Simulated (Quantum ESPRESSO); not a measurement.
**Strain and the band edges of MgO**

What does a small strain do to the gap and valleys of MgO? The cell was relaxed beforehand at this level; its volume lies 2.8 % under that of the starting entry.

Main program and level: Quantum ESPRESSO 7.5; DFT PBEsol, scalar-relativistic, plane waves, PseudoDojo stringent norm-conserving pseudopotentials.

## (1) Set-up

It takes space group P-6m2 (No. 187, hexagonal). Conventional cell: a = 2.909 Å, b = 2.909 Å, c = 2.657 Å, α = 90.00°, β = 90.00°, γ = 120.00°. Nearest to Mg lie 6 O at 2.14 Å. Nearest to O lie 6 Mg at 2.14 Å. Farther neighbours and most contacts between anions are not listed.

## (2) Ground state

The self-consistent density of the unstrained cell, on which its band runs build.

scf.in reads:

```
&control
   calculation = 'scf'
   prefix = 'x'
   outdir = './tmp'
   pseudo_dir = './pseudo'
   tprnfor = .true.
   tstress = .true.
/
&system
   ibrav = 0
   nat = 2
   ntyp = 2
   ecutwfc = 92.0
   occupations = 'fixed'
   nbnd = 10
/
&electrons
   conv_thr = 1.0d-12
   mixing_beta = 0.7
   electron_maxstep = 100
/
ATOMIC_SPECIES
 Mg     24.3050  Mg.upf
 O      15.9990  O.upf
CELL_PARAMETERS angstrom
     2.909391912    0.000000000    0.000000000
    -1.454695956    2.519607305    0.000000000
     0.000000000    0.000000000    2.657496193
ATOMIC_POSITIONS crystal
 Mg     0.000000000   0.000000000   0.000000000
 O      0.333333333   0.666666667   0.500000000
K_POINTS automatic
 9 9 8 0 0 0
```

Launch:

```bash
$ OMP_NUM_THREADS=1 mpirun -n 4 pw.x -nk 4 -in scf.in > scf.out
```

The log of the run:

```text
Program PWSCF v.7.5

     This program is part of the open-source Quantum ESPRESSO suite
     for quantum simulation of materials; please cite
         "P. Giannozzi et al., J. Phys.:Condens. Matter 21 395502 (2009);
         "P. Giannozzi et al., J. Phys.:Condens. Matter 29 465901 (2017);
         "P. Giannozzi et al., J. Chem. Phys. 152 154105 (2020);
     in publications or presentations arising from this work. More details at

     Message from routine setup:
[...]
Total force =     0.000000     Total SCF correction =     0.000000

     Computing stress (Cartesian axis) and pressure

          total   stress  (Ry/bohr**3)                   (kbar)     P=       -0.04
  -0.00000030   0.00000000  -0.00000000           -0.04        0.00       -0.00
  -0.00000000  -0.00000030   0.00000000           -0.00       -0.04        0.00
   0.00000000   0.00000000  -0.00000023            0.00        0.00       -0.03

     Writing all to output data dir ./tmp/x.save/ :
     XML data file, charge density, pseudopotentials, collected wavefunctions

   JOB DONE.
[key lines of the parts left out:]
!    total energy              =    -151.80721711 Ry
convergence has been achieved in  11 iterations
```

Wall time 5.7 s (4 MPI ranks of Arm Neoverse V1, shared host); peak memory 0.08 GiB; 22 s of CPU time.

A gap read on the k-mesh alone can miss the band edges.

This step gave:

```yaml
free_energy: -2065.4424 eV
energy_per_atom: -1032.7212 eV
volume_per_atom: 9.740 Å³
pressure: -0.003667 GPa
gap_on_the_ground_state_mesh: 3.152 eV
```

At this level the gap is 3.15 eV on the k-mesh of the self-consistent run, which can miss the band edges.

## (3) Effective masses

The curvature is taken from levels at small steps around each extremum, in 13 directions and at two step lengths.

bands.in reads:

```
&control
  verbosity = 'high'
   calculation = 'bands'
   prefix = 'x'
   outdir = './tmp'
   pseudo_dir = './pseudo'
/
&system
  nbnd = 16
   ibrav = 0
   nat = 2
   ntyp = 2
   ecutwfc = 92.0
   occupations = 'fixed'
/
&electrons
  diago_full_acc = .true.
  diago_thr_init = 1.0d-9
   conv_thr = 1.0d-12
   mixing_beta = 0.7
   electron_maxstep = 100
/
ATOMIC_SPECIES
 Mg     24.3050  Mg.upf
 O      15.9990  O.upf
CELL_PARAMETERS angstrom
     2.909391912    0.000000000    0.000000000
    -1.454695956    2.519607305    0.000000000
     0.000000000    0.000000000    2.657496193
ATOMIC_POSITIONS crystal
 Mg     0.000000000   0.000000000   0.000000000
 O      0.333333333   0.666666667   0.500000000
K_POINTS crystal
 159
   0.000000000  0.000000000  0.000000000 1
   0.003704353 -0.001852176  0.000000000 1
   0.000000000  0.003208064  0.000000000 1
   0.000000000  0.000000000  0.003383629 1
   0.002619373  0.000958757  0.000000000 1
   0.002619373 -0.003578130  0.000000000 1
   0.002619373 -0.001309687  0.002392587 1
   0.002619373 -0.001309687 -0.002392587 1
      [... 151 more points cut here ...]
```

Launch:

```bash
$ OMP_NUM_THREADS=1 mpirun -n 4 pw.x -nk 4 -in bands.in > bands.out
```

The log of the run:

```text
[banner, memory and clock lines left out]
Program PWSCF v.7.5

     Atomic positions and unit cell read from directory:
     ./tmp/x.save/

     Message from routine setup:
     using ibrav=0 with symmetry is DISCOURAGED, use correct ibrav instead

     G-vector sticks info

     bravais-lattice index     =            0
     lattice parameter (alat)  =       5.4980  a.u.
     unit-cell volume          =     131.4632 (a.u.)^3
     number of atoms/cell      =            2
     number of atomic types    =            2
     number of electrons       =        16.00
[...]
k = 0.0037 0.0000 0.0000 (  1977 PWs)   bands (ev):

   -64.8389 -31.7905 -31.7905 -31.7253  -9.3972   7.4584   7.4591   7.6484
[...]
k = 0.0000 0.0037 0.0000 (  1977 PWs)   bands (ev):

[...]
k = 0.0000 0.0000 0.0037 (  1977 PWs)   bands (ev):

[...]
[... levels at further points cut ...]
          k = 0.0214-0.0214-0.5688 (  1948 PWs)   bands (ev):

   -64.8263 -31.8555 -31.7789 -31.7786  -8.2160   2.5677   7.9470   7.9716
    16.4339  17.2926  25.8337  25.8420  26.6927  26.8375  30.3718  30.4389

     XML data file, pseudopotentials, collected wavefunctions
```

Run time: 8.4 s. Hardware: 4 MPI ranks; peak memory 0.08 GiB.

Numbers from this step:

| Quantity | Value |
| --- | --- |
| gap | 3.152 eV |
| least direct gap at the extrema | 3.570 eV |

Principal masses from central differences at 0.008 and 0.03 1/Å; none where several bands meet, where no mass tensor could be fitted or where the gap at the point is too small for a parabola; 0.04 and 0.08 1/Å away from Γ, extrapolated to zero step, since the plane-wave count jumps with k. Band extrema:

```csv
band,point,k1,k2,k3,valleys in the zone,degeneracy,E - E_VBM (eV),direct gap there (eV),m1 (m_e),m2 (m_e),m3 (m_e),DOS mass of one valley (m_e),conductivity mass (m_e),non-parabolicity (1/eV)
conduction,Γ,0,0,0,1,1,3.152,3.57,0.291,0.31,0.31,0.304,0.304,-
valence,K,0.3333,0.3333,0,2,1,0,8.512,0.463,11.9,11.9,4.03,1.29,-
valence,A,0,0,-0.5,1,2,-0.0866,8.518,-,-,-,-,-,-
```

The refined gap is 3.152 eV, within a few meV of the value on the ground-state mesh.

## (4) Ground state of the strained cell: uniform, +1 %

Uniform scaling of the cell gives the volume potentials and the stiffness against it.

The cell differs from the one that the last finished run ended in (a 2.909 → 2.938 Å, b 2.909 → 2.938 Å, c 2.657 → 2.684 Å).

Edit scf.in of step 2 so:

```diff
@@ -17,3 +17,3 @@
 &electrons
-   conv_thr = 1.0d-12
+   conv_thr = 1.0d-10
    mixing_beta = 0.7
@@ -25,5 +25,5 @@
 CELL_PARAMETERS angstrom
-     2.909391912    0.000000000    0.000000000
-    -1.454695956    2.519607305    0.000000000
-     0.000000000    0.000000000    2.657496193
+     2.938485831    0.000000000    0.000000000
+    -1.469242915    2.544803378    0.000000000
+     0.000000000    0.000000000    2.684071155
 ATOMIC_POSITIONS crystal
@@ -32,2 +32,2 @@
 K_POINTS automatic
- 9 9 8 0 0 0
+ 6 6 6 0 0 0
```

Launch:

```bash
$ OMP_NUM_THREADS=1 mpirun -n 4 pw.x -nk 4 -in scf.in > scf.out
```

The log of the run:

```text
[banner, memory and clock lines left out]
Program PWSCF v.7.5

     Message from routine setup:
     using ibrav=0 with symmetry is DISCOURAGED, use correct ibrav instead

     G-vector sticks info

     bravais-lattice index     =            0
     lattice parameter (alat)  =       5.5529  a.u.
     unit-cell volume          =     135.4467 (a.u.)^3
     number of atoms/cell      =            2
     number of atomic types    =            2
     number of electrons       =        16.00
[...]
atom    2 type  2   force =     0.00000000    0.00000000    0.00000000

     Total force =     0.000000     Total SCF correction =     0.000000

     Computing stress (Cartesian axis) and pressure

          total   stress  (Ry/bohr**3)                   (kbar)     P=      -41.06
  -0.00025621   0.00000000   0.00000000          -37.69        0.00        0.00
   0.00000000  -0.00025621  -0.00000000            0.00      -37.69       -0.00
   0.00000000  -0.00000000  -0.00032503            0.00       -0.00      -47.81

     XML data file, charge density, pseudopotentials, collected wavefunctions
[key lines of the parts left out:]
!    total energy              =    -151.80656237 Ry
convergence has been achieved in   9 iterations
```

It took 3.1 s on 4 MPI ranks; peak memory 0.22 GiB; 11 s of CPU time.

The run ends at a pressure of -4.11 GPa.

## (5) Strained cell: uniform, +1 %

The levels at the band extrema in this cell.

bands.in reads:

```
&control
  verbosity = 'high'
   calculation = 'bands'
   prefix = 'x'
   outdir = './tmp'
   pseudo_dir = './pseudo'
/
&system
  nbnd = 14
   ibrav = 0
   nat = 2
   ntyp = 2
   ecutwfc = 92.0
   occupations = 'fixed'
/
&electrons
  diago_full_acc = .true.
  diago_thr_init = 1.0d-9
   conv_thr = 1.0d-10
   mixing_beta = 0.7
   electron_maxstep = 100
/
ATOMIC_SPECIES
 Mg     24.3050  Mg.upf
 O      15.9990  O.upf
CELL_PARAMETERS angstrom
     2.938485831    0.000000000    0.000000000
    -1.469242915    2.544803378    0.000000000
     0.000000000    0.000000000    2.684071155
ATOMIC_POSITIONS crystal
 Mg     0.000000000   0.000000000   0.000000000
 O      0.333333333   0.666666667   0.500000000
K_POINTS crystal
 2
   0.000000000  0.000000000  0.000000000 1
   0.333333333  0.333333333  0.000000000 1
```

Launch:

```bash
$ OMP_NUM_THREADS=1 mpirun -n 4 pw.x -nk 4 -in bands.in > bands.out
```

The log of the run:

```text
[banner, memory and clock lines left out]
Program PWSCF v.7.5

     Atomic positions and unit cell read from directory:
     ./tmp/x.save/

     Message from routine setup:
     using ibrav=0 with symmetry is DISCOURAGED, use correct ibrav instead

     Message from routine divide_et_impera:
     suboptimal parallelization: some nodes have no k-points

     G-vector sticks info

     bravais-lattice index     =            0
     lattice parameter (alat)  =       5.5529  a.u.
     unit-cell volume          =     135.4467 (a.u.)^3
     number of atoms/cell      =            2
[...]
Band Structure Calculation
     Davidson diagonalization with overlap

     Computing kpt #:     1  of     1 on this pool

     ethr =  1.00E-09,  avg # of iterations = 24.0

     End of band structure calculation

          k = 0.0000 0.0000 0.0000 (  2085 PWs)   bands (ev):

   -65.2865 -32.2367 -32.2367 -32.1735  -9.6026   7.1191   7.1191   7.2933
    10.6312  19.5117  23.2126  23.2126  27.3798  28.4104

          k = 0.3333 0.5774 0.0000 (  2010 PWs)   bands (ev):

   -65.2787 -32.2895 -32.2826 -32.1643  -8.3878   4.0049   4.0196   7.7043
    16.0565  18.9198  19.1152  27.1284  27.4283  28.7495

     XML data file, pseudopotentials, collected wavefunctions
```

Wall time 1.1 s (4 MPI ranks); peak memory 0.22 GiB; 3.6 s of CPU time.

From the highest filled level of the list; bands 1 to 8 are filled. Levels at the listed points:

```csv
k1,k2,k3,band 6 (eV),band 7 (eV),band 8 (eV),band 9 (eV),band 10 (eV),band 11 (eV)
0,0,0,-0.5852,-0.5852,-0.411,2.927,11.81,15.51
0.3333,0.3333,0,-3.699,-3.685,0,8.352,11.22,11.41
```

## (6) Ground state of the strained cell: uniform, -1 %

The opposite sign, so that central differences cancel the even orders.

The cell differs from the one that the last finished run ended in (a 2.938 → 2.880 Å, b 2.938 → 2.880 Å, c 2.684 → 2.631 Å).

Edit scf.in of step 4 so:

```diff
@@ -25,5 +25,5 @@
 CELL_PARAMETERS angstrom
-     2.938485831    0.000000000    0.000000000
-    -1.469242915    2.544803378    0.000000000
-     0.000000000    0.000000000    2.684071155
+     2.880297993    0.000000000    0.000000000
+    -1.440148996    2.494411232    0.000000000
+     0.000000000    0.000000000    2.630921231
 ATOMIC_POSITIONS crystal
```

Launch:

```bash
$ OMP_NUM_THREADS=1 mpirun -n 4 pw.x -nk 4 -in scf.in > scf.out
```

The log of the run:

```text
[banner, memory and clock lines left out]
Program PWSCF v.7.5

     Message from routine setup:
     using ibrav=0 with symmetry is DISCOURAGED, use correct ibrav instead

     G-vector sticks info

     bravais-lattice index     =            0
     lattice parameter (alat)  =       5.4430  a.u.
     unit-cell volume          =     127.5587 (a.u.)^3
     number of atoms/cell      =            2
     number of atomic types    =            2
     number of electrons       =        16.00
[...]
atom    2 type  2   force =    -0.00000000   -0.00000000    0.00000000

     Total force =     0.000000     Total SCF correction =     0.000000

     Computing stress (Cartesian axis) and pressure

          total   stress  (Ry/bohr**3)                   (kbar)     P=       46.66
   0.00029102  -0.00000000   0.00000000           42.81       -0.00        0.00
  -0.00000000   0.00029102  -0.00000000           -0.00       42.81       -0.00
   0.00000000   0.00000000   0.00036949            0.00        0.00       54.35

     XML data file, charge density, pseudopotentials, collected wavefunctions
[key lines of the parts left out:]
!    total energy              =    -151.80651849 Ry
convergence has been achieved in   9 iterations
```

Run time: 3.1 s. Hardware: 4 MPI ranks; peak memory 0.22 GiB.

The run ends at a pressure of 4.67 GPa.

## (7) Strained cell: uniform, -1 %

Edit bands.in of step 5 so:

```diff
@@ -26,5 +26,5 @@
 CELL_PARAMETERS angstrom
-     2.938485831    0.000000000    0.000000000
-    -1.469242915    2.544803378    0.000000000
-     0.000000000    0.000000000    2.684071155
+     2.880297993    0.000000000    0.000000000
+    -1.440148996    2.494411232    0.000000000
+     0.000000000    0.000000000    2.630921231
 ATOMIC_POSITIONS crystal
```

Launch:

```bash
$ OMP_NUM_THREADS=1 mpirun -n 4 pw.x -nk 4 -in bands.in > bands.out
```

The log of the run:

```text
[banner, memory and clock lines left out]
Program PWSCF v.7.5

     Atomic positions and unit cell read from directory:
     ./tmp/x.save/

     Message from routine setup:
     using ibrav=0 with symmetry is DISCOURAGED, use correct ibrav instead

     Message from routine divide_et_impera:
     suboptimal parallelization: some nodes have no k-points

     G-vector sticks info

     bravais-lattice index     =            0
     lattice parameter (alat)  =       5.4430  a.u.
     unit-cell volume          =     127.5587 (a.u.)^3
     number of atoms/cell      =            2
[...]
Band Structure Calculation
     Davidson diagonalization with overlap

     Computing kpt #:     1  of     1 on this pool

     ethr =  1.00E-09,  avg # of iterations = 24.5

     End of band structure calculation

          k = 0.0000 0.0000 0.0000 (  1929 PWs)   bands (ev):

   -64.3808 -31.3338 -31.3338 -31.2663  -9.1806   7.8174   7.8174   8.0229
    11.8326  20.4586  24.4608  24.4608  28.8059  30.1048

          k = 0.3333 0.5774 0.0000 (  1896 PWs)   bands (ev):

   -64.3703 -31.4012 -31.3917 -31.2545  -7.8097   4.5112   4.5511   8.4472
    17.1200  20.3614  20.5275  28.3755  28.8223  30.2562

     XML data file, pseudopotentials, collected wavefunctions
```

Elapsed: 1 s, on 4 MPI ranks; peak memory 0.22 GiB.

From the highest filled level of the list; bands 1 to 8 are filled. Levels at the listed points:

```csv
k1,k2,k3,band 6 (eV),band 7 (eV),band 8 (eV),band 9 (eV),band 10 (eV),band 11 (eV)
0,0,0,-0.6298,-0.6298,-0.4244,3.385,12.01,16.01
0.3333,0.3333,0,-3.936,-3.896,0,8.673,11.91,12.08
```

## (8) Ground state of the strained cell: along x, +1 %

A stretch along x gives the potentials and stresses for that axis.

The cell differs from the one that the last finished run ended in (a 2.880 → 2.938 Å, b 2.880 → 2.917 Å, c 2.631 → 2.657 Å, γ 120.0 → 120.2°).

relax.in reads:

```
&control
   calculation = 'relax'
   prefix = 'x'
   outdir = './tmp'
   pseudo_dir = './pseudo'
   tprnfor = .true.
   tstress = .true.
   forc_conv_thr = 1.5d-04
   etot_conv_thr = 1.0d-06
   nstep = 40
/
&system
   ibrav = 0
   nat = 2
   ntyp = 2
   ecutwfc = 92.0
   occupations = 'fixed'
   nbnd = 10
/
&electrons
   conv_thr = 1.0d-10
   mixing_beta = 0.7
   electron_maxstep = 100
/
&ions
/
ATOMIC_SPECIES
 Mg     24.3050  Mg.upf
 O      15.9990  O.upf
CELL_PARAMETERS angstrom
     2.938485831    0.000000000    0.000000000
    -1.469242915    2.519607305    0.000000000
     0.000000000    0.000000000    2.657496193
ATOMIC_POSITIONS crystal
 Mg     0.000000000   0.000000000   0.000000000
 O      0.333333333   0.666666667   0.500000000
K_POINTS automatic
 6 6 6 0 0 0
```

Launch:

```bash
$ OMP_NUM_THREADS=1 mpirun -n 4 pw.x -nk 4 -in relax.in > relax.out
```

The log of the run:

```text
[banner, memory and clock lines left out]
Program PWSCF v.7.5

     Message from routine setup:
     using ibrav=0 with symmetry is DISCOURAGED, use correct ibrav instead

     G-vector sticks info

     bravais-lattice index     =            0
     lattice parameter (alat)  =       5.5529  a.u.
     unit-cell volume          =     132.7779 (a.u.)^3
     number of atoms/cell      =            2
     number of atomic types    =            2
     number of electrons       =        16.00
[...]
Energy error            =      2.5E-08 Ry
     Gradient error          =      1.1E-04 Ry/Bohr

     bfgs converged in   1 scf cycles and   0 bfgs steps
     (criteria: energy <  1.0E-06 Ry, force <  1.5E-04 Ry/Bohr)

     End of BFGS Geometry Optimization

     Final energy             =    -151.8069814707 Ry
Begin final coordinates

ATOMIC_POSITIONS (crystal)
Mg               0.0000000000        0.0000000000        0.0000000000
O                0.3333333330        0.6666666670        0.5000000000
End final coordinates

     XML data file, charge density, pseudopotentials, collected wavefunctions
[key lines of the parts left out:]
!    total energy              =    -151.80698147 Ry
convergence has been achieved in   9 iterations
```

It took 4.4 s on 4 MPI ranks; peak memory 0.22 GiB.

No atom moved by 0.005 Å in the relaxation.

## (9) Strained cell: along x, +1 %

Edit bands.in of step 7 so:

```diff
@@ -26,5 +26,5 @@
 CELL_PARAMETERS angstrom
-     2.880297993    0.000000000    0.000000000
-    -1.440148996    2.494411232    0.000000000
-     0.000000000    0.000000000    2.630921231
+     2.938485831    0.000000000    0.000000000
+    -1.469242915    2.519607305    0.000000000
+     0.000000000    0.000000000    2.657496193
 ATOMIC_POSITIONS crystal
```

Launch:

```bash
$ OMP_NUM_THREADS=1 mpirun -n 4 pw.x -nk 4 -in bands.in > bands.out
```

The log of the run:

```text
[banner, memory and clock lines left out]
Program PWSCF v.7.5

     Atomic positions and unit cell read from directory:
     ./tmp/x.save/

     Message from routine setup:
     using ibrav=0 with symmetry is DISCOURAGED, use correct ibrav instead

     Message from routine divide_et_impera:
     suboptimal parallelization: some nodes have no k-points

     G-vector sticks info

     bravais-lattice index     =            0
     lattice parameter (alat)  =       5.5529  a.u.
     unit-cell volume          =     132.7779 (a.u.)^3
     number of atoms/cell      =            2
[...]
Band Structure Calculation
     Davidson diagonalization with overlap

     Computing kpt #:     1  of     1 on this pool

     ethr =  1.00E-09,  avg # of iterations = 26.0

     End of band structure calculation

          k = 0.0000 0.0000 0.0000 (  2001 PWs)   bands (ev):

   -64.9875 -31.9383 -31.9373 -31.8755  -9.4684   7.2918   7.3462   7.5757
    11.0284  19.8487  23.4333  23.6693  27.8062  29.0659

          k = 0.3333 0.5831 0.0000 (  1980 PWs)   bands (ev):

   -64.9791 -31.9948 -31.9863 -31.8658  -8.2129   4.1578   4.1748   7.9815
    16.3986  19.3434  19.6401  27.6480  27.8893  29.2611

     XML data file, pseudopotentials, collected wavefunctions
```

It took 1.1 s on 4 MPI ranks; peak memory 0.22 GiB; 3.7 s of CPU time.

From the highest filled level of the list; bands 1 to 8 are filled. Levels at the listed points:

```csv
k1,k2,k3,band 6 (eV),band 7 (eV),band 8 (eV),band 9 (eV),band 10 (eV),band 11 (eV)
0,0,0,-0.6898,-0.6354,-0.4058,3.047,11.87,15.45
0.3333,0.3333,0,-3.824,-3.807,0,8.417,11.36,11.66
```

(Continued in part 2 of 2.)

[Launcher and loader lines and one remark on files are left out of these logs.]

[Logs are printed without paths, hosts, clocks, repeated set-up lines and the standing remarks that a program may print on its own settings, such as how far it seeks lower states.]

[Hosts, paths, dates, database ids (printed as entryN), source tags and the programs' standing remarks are cut or masked in the printed files.]
